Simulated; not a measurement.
# CeAl (Pm-3m): a soft mode frozen in

Wanted: the energy along a soft mode of CeAl (Pm-3m) and the structure at the end.

Program: an electronic-structure code. Level of theory: DFT PBEsol, scalar-relativistic, plane waves, PAW. Results are calculated unless marked as measured.

This is a report of a sequence of runs, with most program output left out.

In doubt: a part-filled 4f shell, where there is one, can sit in one of many states (steps 2, 3, 4, 6), so energies may not be the lowest and differences between runs may mislead; derivatives with an open 4f shell can jump between states (steps 2, 3, 4, 6), which bears on forces and vibrations.

## (1) The starting structure

It takes space group Pm-3m (No. 221, cubic). Conventional cell: a = 3.624 Å, b = 3.624 Å, c = 3.624 Å, α = 90.00°, β = 90.00°, γ = 90.00°. Ce has 8 Al at 3.14 Å nearest. Nearest to Al lie 8 Ce at 3.14 Å. Farther neighbours are not listed.

## (2) The dispersion

The cell comes from relaxations at this level that are not shown. Stability and thermal properties need the whole zone. Linear response on a 4×4×4 q mesh gives force constants as far as a supercell of that size would.

input.yaml reads:

```yaml
crystal:
  lattice:
    - [3.6242680739, 0.0, 0.0]
    - [0.0, 3.6242680739, 0.0]
    - [0.0, 0.0, 3.6242680739]
  atoms:
    - { symbol: Ce, position: [0.5, 0.5, 0.5], spin: 0.69 }
    - { symbol: Al, position: [0.0, 0.0, 0.0] }
kpoints:
  mp_grid: { grid: [12, 12, 12] }
hamiltonian:
  xc: pbesol
scf:
  occupations: { method: gaussian, width: 0.15 }
output:
  eigenvalues: true
  populations: true
magnetization:
  spin_polarized: true
phonons:
  method: dfpt
  qmesh: [4, 4, 4]
  temperatures: { t_max: 1000, t_step: 50 }
  qpath:
    path:
      - [[0.0, 0.0, 0.0], [0.0, 0.5, 0.0], [0.5, 0.5, 0.0], [0.0, 0.0, 0.0], [0.5, 0.5, 0.5], [0.0, 0.5, 0.0]]
      - [[0.5, 0.5, 0.5], [0.5, 0.5, 0.0]]
    npoints: 10
```

Command:

```
$ dft run input.yaml --threads 8 --pin off --max-ram 14336MiB --backend cpu --events-out ev --progress --plain --runs-dir out
```

The job ended after 4 min (8 threads of Intel Xeon Platinum 8488C (Sapphire Rapids), shared host; peak memory 4 GiB; 29 min of CPU time).

This step gave:

```yaml
magnetization: 0.7514 μB
absolute_magnetization: 0.7533 μB
site_moments: 0.6307, 0.02235 μB
volume_per_atom: 23.80 Å³
gap_on_the_k_mesh: 0 eV
sum_rule_residual_before_enforcement: 9.29e-5 eV/Å²
lowest_frequency_on_the_path: -44.38 cm⁻¹
point_group: m-3m
highest_frequency_on_the_path_or_at_a_solved_wavevector: 250.1 cm⁻¹
highest_optical_mode_at_the_zone_centre_no_lo_to_term: 222.8 cm⁻¹
lowest_optical_zone_centre_mode: 222.8 cm⁻¹
lowest_mode_on_the_q_mesh_acoustic_modes_at_gamma_apart: -44.38 cm⁻¹
```

Frequencies (cm⁻¹) solved at each irreducible wavevector; negative means imaginary. Frequencies by wavevector, by row:

```csv
q in reciprocal lattice units,star,mode 1,mode 2,mode 3,mode 4,mode 5,mode 6
0 0 0,1,0,0,0,222.8,222.8,222.8
0 0 0.25,6,62,62,66.6,219.5,219.5,224.7
0 0 -0.5,3,85.1,85.1,111,216.2,216.2,223.4
0 0.25 0.25,12,-32.1,65.5,93.9,220.3,222.4,236.1
0 0.25 -0.5,12,48.1,68.2,71,221.5,235.3,237.4
0 -0.5 -0.5,3,-44.4,-44.4,59.8,227.6,250.1,250.1
0.25 0.25 0.25,8,65.1,65.1,66.6,229.1,229.1,232.7
0.25 0.25 -0.5,12,4.9,76.6,102.9,220.3,237.8,243.9
0.25 -0.5 -0.5,6,77,77,96.5,230,243.4,243.4
-0.5 -0.5 -0.5,1,122,122,122,232.5,232.5,232.5
```

Interpolated from a 4×4×4 q mesh. The phonon branches at the labelled points (cm⁻¹):

```csv
point,branch 1,branch 2,branch 3,branch 4,branch 5,branch 6
Γ,0,0,0,223,223,223
halfway,62,62,67,220,220,225
X,85,85,111,216,216,223
halfway,48,68,71,222,235,237
M,-44,-44,60,228,250,250
halfway,-32,66,94,220,222,236
Γ,0,0,0,223,223,223
halfway,65,65,67,229,229,233
R,122,122,122,232,232,232
halfway,5,77,103,220,238,244
X,85,85,111,216,216,223
jump to R,122,122,122,232,232,232
halfway,77,77,96,230,243,243
M,-44,-44,60,228,250,250
```

Symmetry leaves 10 wavevectors to solve. The lowest mode among them, the acoustic zeros apart, lies at q = (0, -0.5, -0.5) and is imaginary, 44.4i cm⁻¹, so the energy falls along it.

## (3) The mode frozen in, largest atomic shift 0 Å

The mode followed lies at q = (0, -0.5, -0.5) with frequency 44.4i cm⁻¹ and is 2-fold degenerate, the softest among the wavevectors solved. At small amplitude the distorted cell has space group no. 10 by a symmetry search on the positions. The undistorted cell that holds it gives the zero of energy on the same k mesh.

System of this step: CeAl. Symmetry: Pm-3m, No. 221, cubic system. The conventional cell has a = 3.624 Å, b = 3.624 Å, c = 3.624 Å, α = 90.00°, β = 90.00°, γ = 90.00°. Ce has 8 Al at 3.14 Å nearest. Nearest to Al lie 8 Ce at 3.14 Å. Farther neighbours are not listed.

input.yaml reads:

```yaml
crystal:
  lattice:
    - [-3.6242680739, 0.0, 0.0]
    - [0.0, -3.6242680739, -3.6242680739]
    - [0.0, -3.6242680739, 3.6242680739]
  atoms:
    - { symbol: Ce, position: [0.5, 0.0, 0.5], spin: 0.69 }
    - { symbol: Ce, position: [0.5, 0.5, 0.0], spin: 0.69 }
    - { symbol: Al, position: [0.0, 0.5, 0.5] }
    - { symbol: Al, position: [0.0, 0.0, 0.0] }
kpoints:
  mp_grid: { grid: [12, 8, 8] }
hamiltonian:
  xc: pbesol
scf:
  occupations: { method: gaussian, width: 0.15 }
output:
  forces: true
  stress: true
  eigenvalues: true
  populations: true
magnetization:
  spin_polarized: true
```

The job ended after 7.9 s (8 threads; peak memory 0.94 GiB; 51 s of CPU time).

This step gave:

```yaml
magnetization: 1.519 μB
absolute_magnetization: 1.523 μB
site_moments: 0.6367, 0.6367, 0.02338, 0.02338 μB
pressure: 0.005977 GPa
energy_from_the_undistorted_cell: 0 meV/atom
```

The cell carries a net spin moment of 1.52 μB and an absolute one of 1.52 μB.

## (4) The mode frozen in, largest atomic shift 0.45 Å

The atoms are moved along the unstable eigenvector, the largest shift by 0.45 Å, with the cell fixed.

input.yaml, the sections that differ from step 3:

```yaml
crystal:
  lattice:
    - [-3.6242680739, 0.0, 0.0]
    - [0.0, -3.6242680739, -3.6242680739]
    - [0.0, -3.6242680739, 3.6242680739]
  atoms:
    - { symbol: Ce, position: [0.5, -0.0354086564, 0.5601591428], spin: 0.69 }
    - { symbol: Ce, position: [0.5, 0.5354086564, -0.0601591428], spin: 0.69 }
    - { symbol: Al, position: [0.0, 0.4554658565, 0.4243366968] }
    - { symbol: Al, position: [0.0, 0.0445341435, 0.0756633032] }
# kpoints, hamiltonian, scf, output, magnetization: as in step 3
```

The job ended after 20 s (8 threads; peak memory 1.4 GiB; 2.2 min of CPU time).

Numbers from this step:

| Quantity | Value |
| --- | --- |
| magnetization | 1.228 μB |
| absolute magnetization | 1.244 μB |
| site moments | 0.5069, 0.5069, 0.002895, 0.002895 μB |
| pressure | -2.343 GPa |
| energy from the undistorted cell | -35.95 meV/atom |

The energy, extrapolated to zero smearing, is -35.95 meV/atom against the undistorted cell.

The run ends at a pressure of -2.34 GPa, with forces up to 0.57 eV/Å.

## (5) Energy along the mode, all amplitudes (two of the runs are shown above)

An imaginary frequency means negative curvature, so the energy should fall and then rise again as anharmonic terms take over.

This step gave:

```yaml
depth_at_the_lowest_point_sampled: 35.95 meV/atom
largest_atomic_shift_at_that_point: 0.45 Å
```

The energy from the parent by largest atomic shift:

```csv
largest atomic shift (Å),energy from the parent (meV/atom)
0.000,0
0.040,-0.372
0.080,-1.48
0.140,-4.51
0.220,-10.9
0.320,-22.2
0.450,-36.0
0.600,1.69
```

Displacement at unit largest shift by atom:

```csv
atom,x (Å),y (Å),z (Å),size
Ce1,0.00,-0.20,0.77,0.80
Ce2,0.00,0.20,-0.77,0.80
Al3,0.00,0.97,-0.25,1.00
Al4,0.00,-0.97,0.25,1.00
```

The lowest of the steps tried is at 0.45 Å, 36.0 meV/atom below the parent; the bottom of the well need not coincide with a step.

## (6) Relaxation from the frozen mode

Starting from the lowest point found, all atoms and the cell are let go, so that strain and other modes of the same symmetry can join in.

Edit input.yaml of step 4 so:

```diff
@@ -23 +23,6 @@
   spin_polarized: true
+relax:
+  adjacent_minimum: "off"
+  f_tol: 0.002
+  max_steps: 120
+  cell: { stress_tol: 0.03 }
```

Run time: 2.5 min. Hardware: 8 threads; peak memory 1.5 GiB; 19 min of CPU time.

The steps of the relaxation:

```csv
step,energy less that of the first step (eV),largest force component (eV/Å),pressure (GPa),volume (Å³)
1,0.0000,0.5620,-2.34,95.21
2,-0.1273,0.3784,1.33,88.72
3,-0.2379,0.2084,0.57,88.27
4,-0.3076,0.2079,-1.01,87.17
5,-0.3051,0.2201,0.39,84.90
6,-0.3207,0.0417,-0.27,86.25
7,-0.3316,0.1086,-0.17,85.86
8,-0.3337,0.0307,0.01,85.58
9,-0.3350,0.0027,0.01,85.41
10,-0.3350,0.0016,-0.01,85.41
11*,-0.3350,0.0015,0.00,85.41
12,-0.3351,0.0002,0.00,85.36
13*,-0.3351,0.0002,0.00,85.36
```

Relaxation steps marked * repeat the geometry before them on a plane-wave basis chosen anew for their cell, so energy and pressure can jump there. Relaxation step 5 was tried and not accepted.

Forces are held to the 4 operations that the run works with; a distortion that breaks them can't arise in this run.

```csv
cell as run,before,after,change
a (Å),3.624,3.196,-11.8 %
b (Å),5.125,4.864,-5.1 %
c (Å),5.125,5.492,+7.2 %
volume (Å³/atom),23.80,21.34,-10.3 %
```

The atoms that moved most (Å, as changes of fractional coordinates times the final cell):

```csv
atom,dx,dy,dz,length
Ce1,0.000,-0.341,0.097,0.355
Ce2,0.000,0.341,-0.097,0.355
Al4,0.000,0.004,0.303,0.303
Al3,0.000,-0.004,-0.303,0.303
```

The relaxed structure:

```cif
data_structure
_symmetry_space_group_name_H-M 'P 1'
_symmetry_Int_Tables_number 1
_cell_length_a 3.1959
_cell_length_b 4.8636
_cell_length_c 5.4921
_cell_angle_alpha 89.999
_cell_angle_beta 90.000
_cell_angle_gamma 90.000
_cell_volume 85.36
loop_
_atom_site_label
_atom_site_type_symbol
_atom_site_fract_x
_atom_site_fract_y
_atom_site_fract_z
_atom_site_occupancy
Ce1 Ce 0.50000 0.00000 0.61662 1
Ce2 Ce 0.50000 0.50000 0.88338 1
Al3 Al 0.00000 0.50000 0.38583 1
Al4 Al 0.00000 0.00000 0.11417 1
```

Numbers from this step:

- pressure: 0.003819 GPa
- volume per atom: 21.34 Å³

The distorted start has space group P2/m; the relaxation ends in Pmma.

## (7) The new phase in its own primitive cell

The relaxed structure is symmetrised, reduced to its primitive cell and relaxed tightly, as its phonons need.

input.yaml reads:

```yaml
crystal:
  lattice:
    - [4.8635780039, 0.0, 0.0]
    - [0.0, 3.1958581399, 0.0]
    - [0.0, 0.0, 5.4920595861]
  atoms:
    - { symbol: Ce, position: [0.75, 0.5, 0.1333805501] }
    - { symbol: Ce, position: [0.25, 0.5, 0.8666194499] }
    - { symbol: Al, position: [0.25, 0.0, 0.3641680986] }
    - { symbol: Al, position: [0.75, 0.0, 0.6358319014] }
kpoints:
  mp_grid: { grid: [10, 14, 8] }
hamiltonian:
  xc: pbesol
scf:
  occupations: { method: gaussian, width: 0.15 }
output:
  forces: true
  stress: true
  eigenvalues: true
relax:
  adjacent_minimum: "off"
  f_tol: 0.001
  max_steps: 60
  cell: { stress_tol: 0.01 }
```

The job ended after 21 s (8 threads; peak memory 0.99 GiB).

Step by step:

```csv
step,energy less that of the first step (eV),largest force component (eV/Å),pressure (GPa),volume (Å³)
1,0.0000,0.0021,0.04,85.36
2,-0.0001,0.0072,-0.01,85.47
3,-0.0003,0.0121,-0.05,85.71
4,-0.0001,0.0309,0.11,85.53
5,-0.0003,0.0014,-0.01,85.65
6,-0.0003,0.0002,0.00,85.62
7*,-0.0004,0.0002,0.00,85.62
```

Relaxation steps marked * repeat the geometry before them on a plane-wave basis chosen anew for their cell, so energy and pressure can jump there. Relaxation step 4 was tried and not accepted.

Forces are held to the 8 operations that the run works with; a distortion that breaks them can't arise in this run.

```csv
"conventional cell, symmetrised",before,after,change
a (Å),4.864,4.852,-0.2 %
b (Å),3.196,3.222,+0.8 %
c (Å),5.492,5.477,-0.3 %
volume (Å³/atom),21.34,21.40,+0.3 %
```

The relaxed structure:

```xyz
4
Lattice="4.8523 0.0000 0.0000 0.0000 3.2215 0.0000 0.0000 0.0000 5.4772" Properties=species:S:1:pos:R:3 pbc="T T T"
Ce    3.6393    1.6108    0.7374
Ce    1.2131    1.6108    4.7398
Al    1.2131    0.0000    1.9910
Al    3.6393    0.0000    3.4863
```

Numbers from this step:

| Quantity | Value |
| --- | --- |
| pressure | -6.61e-4 GPa |
| volume per atom | 21.40 Å³ |

The largest force component left is 0.20 meV/Å and the pressure is -0.001 GPa, within the tolerances set. The cell now holds 21.40 Å³/atom.

## (8) Modes of the new phase, k-mesh 10×14×8

A relaxed structure may still be a saddle point, so its zone-centre modes are computed. No field response is asked, since the mesh shows no gap.

input.yaml, the sections that differ from step 7:

```yaml
crystal:
  lattice:
    - [4.8523400594, 0.0, 0.0]
    - [0.0, 3.2215033073, 0.0]
    - [0.0, 0.0, 5.4772473942]
  atoms:
    - { symbol: Ce, position: [0.75, 0.5, 0.1346356086] }
    - { symbol: Ce, position: [0.25, 0.5, 0.8653643914] }
    - { symbol: Al, position: [0.25, 0.0, 0.3635006532] }
    - { symbol: Al, position: [0.75, 0.0, 0.6364993468] }
output:
  eigenvalues: true
phonons:
  method: dfpt
# kpoints, hamiltonian, scf: as in step 7
# relax: removed
```

It took 46 s on 8 threads; peak memory 2.3 GiB; 5.2 min of CPU time.

Numbers from this step:

* sum-rule residual before enforcement: 1.67e-5 eV/Å²
* point group: mmm
* highest optical mode at the zone centre (no LO-TO term): 260.4 cm⁻¹
* lowest optical zone-centre mode: 68.42 cm⁻¹

Patterns of degenerate modes are one choice out of their space. Modes at Γ, with each element's share of the kinetic energy:

```csv
mode,frequency (cm⁻¹),symmetry,Ce %,Al %
1,0.0,acoustic,84,16
2,0.0,acoustic,84,16
3,0.0,acoustic,84,16
4,68.4,B2g,96,4
5,101.1,B3g,100,0
6,122.6,Ag,95,5
7,188.8,B2u,16,84
8,190.1,B3g,0,100
9,208.7,B3u,16,84
10,228.1,B1u,16,84
11,255.4,Ag,5,95
12,260.4,B2g,4,96
```

Displacements in mode 4 (68.4 cm⁻¹), the largest set to 1:
```
Ce1  1.00  0.00  0.00
Ce2 -1.00  0.00  0.00
Al3  0.47  0.00  0.00
Al4 -0.47  0.00  0.00
```

Displacements in mode 8 (190.1 cm⁻¹), the largest set to 1:
```
Ce1  0.00  0.00  0.00
Ce2  0.00  0.00  0.00
Al3  0.00 -1.00  0.00
Al4  0.00  1.00  0.00
```

Before it was imposed, the acoustic sum rule was missed by 1.7e-5 eV/Å². Small misses are needed for a sound result but don't prove that mesh and cutoff are converged. The lowest optical mode is real, 68.4 cm⁻¹.

## (9) The phases reached

The phases reached along the modes that were followed are set side by side.

Energies are those of the first relaxation, on the mesh of the frozen mode; space group, volume and gap are those of the last relaxation. Phases, by row:

```csv
mode frozen in,space group,energy from parent (meV/atom),volume (Å³/atom),gap on mesh (eV),lowest zone-centre optical mode (cm⁻¹),largest shift (Å)
parent,Pm-3m,0,23.8,0,–,–
"q = (0, -0.5, -0.5), 44i cm⁻¹",Pmma,-123.5,21.4,0,68.4,0.641
"q = (0, -0.5, -0.5), 44i cm⁻¹",Cmmm,-97.38,22.04,0,34.1,0.56
"q = (0, -0.5, -0.5), 44i cm⁻¹",Pmma,-123.5,21.4,0,68.4,0.64
```

## (10) Summary of results

* unstable mode of the parent: q = (0, -0.5, -0.5), 44i cm⁻¹
* depth at the lowest point sampled: 36.0 meV/atom
* largest atomic shift at that point: 0.45 Å
* space group reached (within 0.01 Å): Pmma
* energy gained over the parent (first relaxation, on the mesh of the frozen mode): 124 meV/atom
* volume per atom, phase reached: 21.4 Å³
* lowest optical zone-centre mode, phase reached: 68.4 cm⁻¹
* highest optical mode at the zone centre (no LO-TO term), phase reached: 260 cm⁻¹

In words: Along this mode the structure falls into Pmma, 124 meV/atom below the parent. At the parent's cell the well is 35.95 meV/atom deep on the steps tried, with its lowest point at a shift of 0.45 Å. Relaxing atoms and cell changes the gain by +87.56 meV/atom against the lowest step (energies at zero smearing). Most of the total comes from this relaxation. The new phase has no imaginary mode at the zone centre of its cell; other wavevectors were not checked. Of the 3 patterns followed to their end from this parent, this one reaches the lowest energy. Each path keeps the symmetry of its pattern, so a lower phase may lie along a pattern not tried. The ferromagnetic order comes from parallel starting moments and need not be the ground state. With no gap, or one that is small against the smearing, the frequencies hang on the k mesh and the smearing, most of all near Kohn anomalies. The 4f shell is treated without a U, so valence and screening may be off. Spin-orbit coupling is left out, which can matter for the heavy elements here.

[Logs are printed without paths, hosts, clocks, repeated set-up lines and the standing remarks that a program may print on its own settings, such as how far it seeks lower states.]

[Hosts, paths, dates, database ids (printed as entryN), source tags and the programs' standing remarks are cut or masked in the printed files.]
